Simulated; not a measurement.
# Be3N2 (P6_3/mmc): P_N, q = 0

Wanted: the geometry of P_N at charge 0 in Be3N2 (P6_3/mmc), and the states that it brings. We take a cell of 120 host atoms with 1 N taken out and 1 P put in.

Program: an electronic-structure code. Level of theory: plane-wave PAW DFT, PBEsol; relaxation and single points of a defect supercell. Results are calculated unless marked as measured.

**1. Starting point**

The cell holds 120 atoms: 72 Be, 47 N and 1 P. Its edges and angles: a = 9.829 Å, b = 9.829 Å, c = 9.710 Å, α = 90.0°, β = 90.0°, γ = 120.0°. It derives from Be3N2 (space group P6_3/mmc). Nearest the centre at fractional (0.500, 0.500, 0.500): P112 at 0.00 Å, Be42 at 1.81 Å, Be70 at 1.81 Å, Be95 at 1.81 Å, Be94 at 1.81 Å, Be101 at 1.81 Å, Be6 at 1.81 Å, Be103 at 2.43 Å.

Known beforehand: the electronic dielectric constant, (4.54, 4.54, 5.47), and the static one, (11.71, 11.71, 32.82), from a response run on this crystal (DFPT, PBEsol) at that run's own cell.

The cell's shortest repeat is 9.7 Å.

**2. Relaxing the atoms, PBEsol**

Each atom starts 0.05 Å or so off its site in a random direction: a symmetric start keeps its symmetry, and would miss off-centre moves and Jahn–Teller distortions. Forces are taken at one point at (¼, ¼, ¼).

Contents of q0.relax/input.yaml:

```yaml
crystal:
  lattice:
    - [4.25594168, 2.45716908, 0.0]
    - [-4.25594168, 2.45716908, 0.0]
    - [0.0, 0.0, 9.71005664]
  atoms:
    - { symbol: Be, position: [0.0, 0.66666667, 0.07824696] }
    - { symbol: Be, position: [0.33333333, 0.33333333, 0.07824696] }
    - { symbol: Be, position: [0.66666667, 0.0, 0.07824696] }
    - { symbol: Be, position: [0.0, 0.33333333, 0.57824696] }
    - { symbol: Be, position: [0.33333333, 0.0, 0.57824696] }
    - { symbol: Be, position: [0.66666667, 0.66666667, 0.57824696] }
    - { symbol: Be, position: [0.0, 0.33333333, 0.92175304] }
    - { symbol: Be, position: [0.33333333, 0.0, 0.92175304] }
    - { symbol: Be, position: [0.66666667, 0.66666667, 0.92175304] }
    - { symbol: Be, position: [0.0, 0.66666667, 0.42175304] }
    - { symbol: Be, position: [0.33333333, 0.33333333, 0.42175304] }
    - { symbol: Be, position: [0.66666667, 0.0, 0.42175304] }
    - { symbol: Be, position: [0.0, 0.0, 0.25] }
    - { symbol: Be, position: [0.33333333, 0.66666667, 0.25] }
    - { symbol: Be, position: [0.66666667, 0.33333333, 0.25] }
    - { symbol: Be, position: [0.0, 0.0, 0.75] }
    - { symbol: Be, position: [0.33333333, 0.66666667, 0.75] }
    - { symbol: Be, position: [0.66666667, 0.33333333, 0.75] }
    - { symbol: "N", position: [0.0, 0.0, 0.0] }
    - { symbol: "N", position: [0.33333333, 0.66666667, 0.0] }
    - { symbol: "N", position: [0.66666667, 0.33333333, 0.0] }
    - { symbol: "N", position: [0.0, 0.0, 0.5] }
    - { symbol: "N", position: [0.33333333, 0.66666667, 0.5] }
    - { symbol: "N", position: [0.66666667, 0.33333333, 0.5] }
    - { symbol: "N", position: [0.0, 0.66666667, 0.25] }
    - { symbol: "N", position: [0.33333333, 0.33333333, 0.25] }
    - { symbol: "N", position: [0.66666667, 0.0, 0.25] }
    - { symbol: "N", position: [0.0, 0.33333333, 0.75] }
    - { symbol: "N", position: [0.33333333, 0.0, 0.75] }
    - { symbol: "N", position: [0.66666667, 0.66666667, 0.75] }
  supercell: [2, 2, 1]
  defects: [{ substitution: { at: 111, symbol: P } }]
basis:
  ecutwfc: 420
  xc_grid: 2
hamiltonian:
  xc: pbesol
kpoints:
  mp_grid: { grid: [1, 1, 1], shift: [0.25, 0.25, 0.25] }
scf:
  occupations: { method: fixed }
  max_iter: 100
output:
  forces: true
  charged_corrections:
    epsilon: [4.54, 4.54, 5.47]
    static_epsilon: [11.71, 11.71, 32.82]
relax:
  f_tol: 0.02
  max_steps: 80
  random_displacement: { amplitude: 0.05, seed: 2620 }
checkpoint:
  write: "../q0.relax.run"
  compress: false
  write_wavefunctions: true
  write_every: 100000
```

Command:

```console
> dft run input.yaml --threads 4 --pin off --max-ram 7536MiB --backend cpu --events-out ev --progress --plain --runs-dir out
```

Numbers of over 12 decimals in the logs are rounded to 6 here.

The program printed:

```text
[... repeated set-up lines and file paths are left out, and long positions are rounded to six places ...]
Engine: dft, aarch64-unknown-linux-gnu
Pseudopotentials: kind: paw
Pseudopotential: Be, paw, valence charge 2, recommended cutoff 420 eV (normal), Be.paw
Pseudopotential: N, paw, valence charge 5, recommended cutoff 420 eV (normal), N.paw
Pseudopotential: P, paw, valence charge 5, recommended cutoff 420 eV (normal), P.paw
Functional definition: PBEsol
  exchange = pbesol_x
  correlation = pbesol_c
Crystal: 120 atoms, lattice volume = 812.349 Å³
Basis set: ecut = 420 eV, 15933 PW (Γ), exchange–correlation on 144×144×144 points (8 copies of the dense FFT grid, shifted against one another)
Bands: 312, of which v1, the nominal top of the filled ones, is band 192 counted from 1 (191 counted from 0)
Symmetry: 1 space group operations
k-points: 1
Non-local potential: Be, projectors of the file, l = 0: 2, l = 1: 2, l = 2: 1
Non-local potential: N, projectors of the file, l = 0: 2, l = 1: 2, l = 2: 1
Non-local potential: P, projectors of the file, l = 0: 2, l = 1: 2, l = 2: 2
PAW form: soft (Blöchl's): semilocal exchange-correlation on the pseudo side does not see the compensation charge
PAW frozen core: Be, regenerated for the run's functional, and the local potential with it (the file was generated under x = pbe(κ = 0.804, μ = 0.219515), c = pbe(β = 0.066725))
PAW frozen core: N, regenerated for the run's functional, and the local potential with it (the file was generated under x = pbe(κ = 0.804, μ = 0.219515), c = pbe(β = 0.066725))
PAW frozen core: P, regenerated for the run's functional, and the local potential with it (the file was generated under x = pbe(κ = 0.804, μ = 0.219515), c = pbe(β = 0.066725))
PAW one-centre angular grid: Be, 110 points (default); XC on 64 Gauss nodes
PAW one-centre angular grid: N, 110 points (default); XC on 64 Gauss nodes
PAW one-centre angular grid: P, 110 points (default); XC on 64 Gauss nodes
Initial density: superposition of atomic densities (neutral atoms: chi_scale 0, normalization atom), corrected by the library's trained network
Initial wavefunctions: pseudopotential atomic-orbital guess
Functional: x = pbesol(κ = 0.804, μ = 0.123457), c = pbesol(β = 0.046)
SCF iter   1: F=—  HF=-25158.234306 eV  |F-HF|=—  |Δ(HF+E_count)|=         —  Δρ=8.88e-3  dr2=7.48e-1  ethr=1.77e-3  ⟨swp⟩=6.0  Hψ=1159  notcnv=0  defer=117
preconditioner: auto → Resta (q_TF=auto, 2.408 Å⁻¹)  ε∞=3.7  [insulator: Δε(μ)=4.074 eV  Ē_g=15.406 eV  n_scr=198 (ndim 8)  ℏωp=25.5 eV  f_vac=0.000  ε∞_Penn≈3.7]
SCF iter   2: F=—  HF=-25158.029209 eV  |F-HF|=—  |Δ(HF+E_count)|=   2.05e-1  Δρ=2.12e-3  dr2=5.86e-2  ethr=1.95e-4  ⟨swp⟩=2.0  Hψ=427  notcnv=0  defer=118
SCF iter   3: F=—  HF=-25158.011787 eV  |F-HF|=—  |Δ(HF+E_count)|=   1.74e-2  Δρ=1.01e-3  dr2=8.59e-3  ethr=1.53e-5  ⟨swp⟩=4.0  Hψ=349  notcnv=0  defer=118
SCF iter   4: F=—  HF=-25158.008841 eV  |F-HF|=—  |Δ(HF+E_count)|=   2.95e-3  Δρ=2.59e-4  dr2=5.02e-4  ethr=2.24e-6  ⟨swp⟩=2.0  Hψ=459  notcnv=0  defer=118
SCF iter   5: F=—  HF=-25158.008777 eV  |F-HF|=—  |Δ(HF+E_count)|=   6.44e-5  Δρ=1.04e-4  dr2=7.82e-5  ethr=1.31e-7  ⟨swp⟩=2.0  Hψ=384  notcnv=0  defer=118
SCF iter   6: F=-25158.008764 eV  HF=-25158.008764 eV  |F-HF|=4.61e-7  |Δ(HF+E_count)|=   1.35e-5  Δρ=2.28e-5  dr2=2.92e-6  ethr=2.60e-9  ⟨swp⟩=2.0  Hψ=892  notcnv=0
SCF 1 converged in 6 iterations: F = -25158.008764 eV  dr2 = 2.92e-6
  greatest PAW one-centre occupation: 0.826 electrons in one spin orbital (limit 2), on the P atom at site 111 (counted from 0), in its partial waves of l = 0
relax step   1: F+E_penalty+E_count = -25158.00876408 eV  Δ(F+E_penalty+E_count) = +0.000e0 eV  max|allowed force component| = 5.082e0 eV/Å  Δτ_max = 0.0000 Å  (6 SCF iters, dr2 threshold 1.00e-5 eV, accepted)
[... the SCF cycles and remarks between the steps are left out from here to the last step ...]
relax step   2: F+E_penalty+E_count = -25161.94066642 eV  Δ(F+E_penalty+E_count) = -3.932e0 eV  max|allowed force component| = 2.688e0 eV/Å  Δτ_max = 0.1095 Å  (5 SCF iters, dr2 threshold 1.00e-4 eV, accepted)
relax step   3: F+E_penalty+E_count = -25163.89098225 eV  Δ(F+E_penalty+E_count) = -1.950e0 eV  max|allowed force component| = 2.229e-1 eV/Å  Δτ_max = 0.1565 Å  (6 SCF iters, dr2 threshold 1.00e-4 eV, accepted)
relax step   4: F+E_penalty+E_count = -25163.93417663 eV  Δ(F+E_penalty+E_count) = -4.319e-2 eV  max|allowed force component| = 3.913e-2 eV/Å  Δτ_max = 0.0304 Å  (5 SCF iters, dr2 threshold 3.10e-6 eV, accepted)
SCF iter   1: F=—  HF=-25163.935038 eV  |F-HF|=—  |Δ(HF+E_count)|=         —  Δρ=3.99e-4  dr2=2.11e-3  ethr=7.99e-6  ⟨swp⟩=5.0  Hψ=580  notcnv=0  defer=118
SCF iter   2: F=—  HF=-25163.934519 eV  |F-HF|=—  |Δ(HF+E_count)|=   5.19e-4  Δρ=1.99e-4  dr2=4.31e-4  ethr=5.48e-7  ⟨swp⟩=1.0  Hψ=320  notcnv=0  defer=118
SCF iter   3: F=—  HF=-25163.934398 eV  |F-HF|=—  |Δ(HF+E_count)|=   1.21e-4  Δρ=5.72e-5  dr2=2.71e-5  ethr=1.12e-7  ⟨swp⟩=2.0  Hψ=344  notcnv=0  defer=112
SCF iter   4: F=—  HF=-25163.935520 eV  |F-HF|=—  |Δ(HF+E_count)|=   1.12e-3  Δρ=1.64e-5  dr2=2.04e-6  ethr=7.07e-9  ⟨swp⟩=2.0  Hψ=388  notcnv=0  defer=112
SCF iter   5: F=-25163.935519 eV  HF=-25163.935519 eV  |F-HF|=5.55e-8  |Δ(HF+E_count)|=   4.82e-7  Δρ=3.71e-6  dr2=9.92e-8  ethr=2.60e-11  ⟨swp⟩=3.0  Hψ=884  notcnv=0
SCF 5 converged in 5 iterations: F = -25163.935519 eV  dr2 = 9.92e-8
relax step   5: F+E_penalty+E_count = -25163.93551943 eV  Δ(F+E_penalty+E_count) = -1.343e-3 eV  max|allowed force component| = 4.973e-3 eV/Å  Δτ_max = 0.0141 Å  (5 SCF iters, accepted)
NSCF: frozen V_eff on 1 k-points
the band table was solved once a step of the walk had ended and its energy, with any forces and stress, was formed, with the checks that follow a solve (1665 applications of the Hamiltonian). They found nothing against the state; [...]
SCF converged after 5 iterations
Free energy (F): -25163.935519 eV
Harris-Foulkes:  -25163.935519 eV  (|F-HF|=5.55e-8)
Internal energy: -25163.935519 eV  (E = F + TS)
E sigma→0 (E₀):  -25163.935519 eV
Fermi energy:    8.101196 eV
--- Per-component energies (eV) ---
  E_band       = 725.115200
  E_kinetic    = 7939.349259
  E_local      = -9584.216983  (includes V_loc(G=0)·N_el)
  E_nonlocal   = 2516.008881
  E_hartree    = 3059.229902
  E_xc         = -4347.583660
  E_vxc        = -5231.694893  (∫ρ·V_xc dr)
  E_paw        = -10455.276500  (= ΣΔE_a)
  E_vpaw       = -1032.802500  (= ΣTr[D̂ρ^β])
  E_aug_tail   = 0.004560  (compensation charges beyond the density's cutoff)
  E_ewald      = -14293.503975
  E_core_change = 2.052996  (= ΣΔE_core)
  E_smearing   = -0.000000  (= −TS)
  E_closure    = 0.000000  (closes the sum)
  Σ components = -25163.935519   (vs F -25163.935519, Δ=0.00e0)
--- Forces (eV/Å), atoms counted from 1 ---
  atom   1  Be    -0.00022345     0.00012104     0.00108778
  atom   2  Be    -0.00051175    -0.00044378     0.00137354
  [... 3 atoms left out ...]
  atom   6  Be     0.00078141    -0.00071653    -0.00013349
  [... 35 atoms left out ...]
  atom  42  Be     0.00012827     0.00097298     0.00388119
  [... 27 atoms left out ...]
  atom  70  Be    -0.00008072     0.00050369     0.00313419
  [... 12 atoms left out ...]
  atom  83  N      0.00454802    -0.00020526     0.00060338
  [... 10 atoms left out ...]
  atom  94  Be     0.00000029    -0.00106497    -0.00156639
  atom  95  Be    -0.00069616    -0.00043681    -0.00260120
  [... 5 atoms left out ...]
  atom 101  Be     0.00013790     0.00072588     0.00253530
  [... 1 atom left out ...]
  atom 103  Be    -0.00064179    -0.00067736     0.00313947
  [... 2 atoms left out ...]
  atom 106  Be    -0.00106804    -0.00006593    -0.00287776
  [... 5 atoms left out ...]
  atom 112  P     -0.00025259     0.00110260     0.00031487
  [... 8 atoms left out ...]
  max |Σ_I F_I| component: 4.35e-5 eV/Å
--- Band table (eV) ---
  k-point 0: bands = ["-8.1186", "-7.8653", "-7.8019", "-7.7432", [... 304 left out ...] "19.6061", "19.6699", "19.6884", "19.7379"]
--- Relaxed structure (5 steps of the walk, 5 accepted, 0 SCFs on fresh bases) ---
  F+E_penalty+E_count = -25163.93551943 eV   max|allowed force component| = 4.973e-3 eV/Å
  atoms:
    - { symbol: Be, position: [-0.000528, 0.333316, 0.078202] }
    - { symbol: Be, position: [0.166295, 0.166349, 0.076778] }
    [... 3 atoms left out ...]
    - { symbol: Be, position: [0.308798, 0.308933, 0.583526] }
    [... 35 atoms left out ...]
    - { symbol: Be, position: [0.308988, 0.500116, 0.417179] }
    [... 27 atoms left out ...]
    - { symbol: Be, position: [0.499914, 0.308824, 0.417174] }
    [... 12 atoms left out ...]
    - { symbol: N, position: [0.671064, 0.328829, 0.500181] }
    [... 10 atoms left out ...]
    - { symbol: Be, position: [0.499984, 0.691013, 0.583463] }
    - { symbol: Be, position: [0.690950, 0.499705, 0.583472] }
    [... 5 atoms left out ...]
    - { symbol: Be, position: [0.691119, 0.690990, 0.417125] }
    [... 1 atom left out ...]
    - { symbol: Be, position: [0.500022, 0.499975, 0.269603] }
    [... 2 atoms left out ...]
    - { symbol: Be, position: [0.499938, 0.499888, 0.731033] }
    [... 5 atoms left out ...]
    - { symbol: P, position: [0.499978, 0.499929, 0.500320] }
    [... 8 atoms left out ...]
```

It took 69 s on 4 threads of Arm Neoverse V1, shared host; peak memory 1.7 GiB; 4.3 min of CPU time.

Relaxation path:

```
step  energy less that of the first step (eV)  largest force component (eV/Å)
   1                                   0.0000                          5.0815
   2                                  -3.9319                          2.6876
   3                                  -5.8822                          0.2229
   4                                  -5.9254                          0.0391
   5                                  -5.9268                          0.0050
```

The atoms that moved most (Å, from the sites as typed, ahead of the random displacement, the mean shift of all atoms taken out):

```
 atom      dx      dy      dz  length
Be101   0.001   0.240  -0.048   0.245
  Be6  -0.001  -0.240   0.048   0.245
 Be95   0.209   0.118   0.048   0.245
 Be70   0.208  -0.120  -0.048   0.245
 Be42  -0.209  -0.119  -0.048   0.245
 Be94  -0.208   0.120   0.047   0.245
Be106   0.000   0.000  -0.187   0.187
Be103   0.000   0.000   0.187   0.187
```

The largest force component ends at 0.0050 eV/Å, within the tolerance of 0.02 eV/Å. The energy fell by 5.93 eV, counted from the randomly displaced start.

Neighbours of P112 at the end:

```
 atom  distance (Å)
 Be70         2.044
 Be94         2.044
 Be42         2.044
 Be95         2.044
  Be6         2.045
Be101         2.045
Be106         2.240
Be103         2.240
```

(Part 1 of 2 ends here.)

[Logs are printed without paths, hosts, clocks, repeated set-up lines and the standing remarks that a program may print on its own settings, such as how far it seeks lower states.]

[Hosts, paths, dates, database ids (printed as entryN), source tags and the programs' standing remarks are cut or masked in the printed files.]

[A defect's name tells the site on which it was built; relaxed atoms can leave that site.]

[For some hosts the program warned that the k-mesh of the response run may be too coarse for force constants and the static dielectric constant; such warnings are not shown here.]
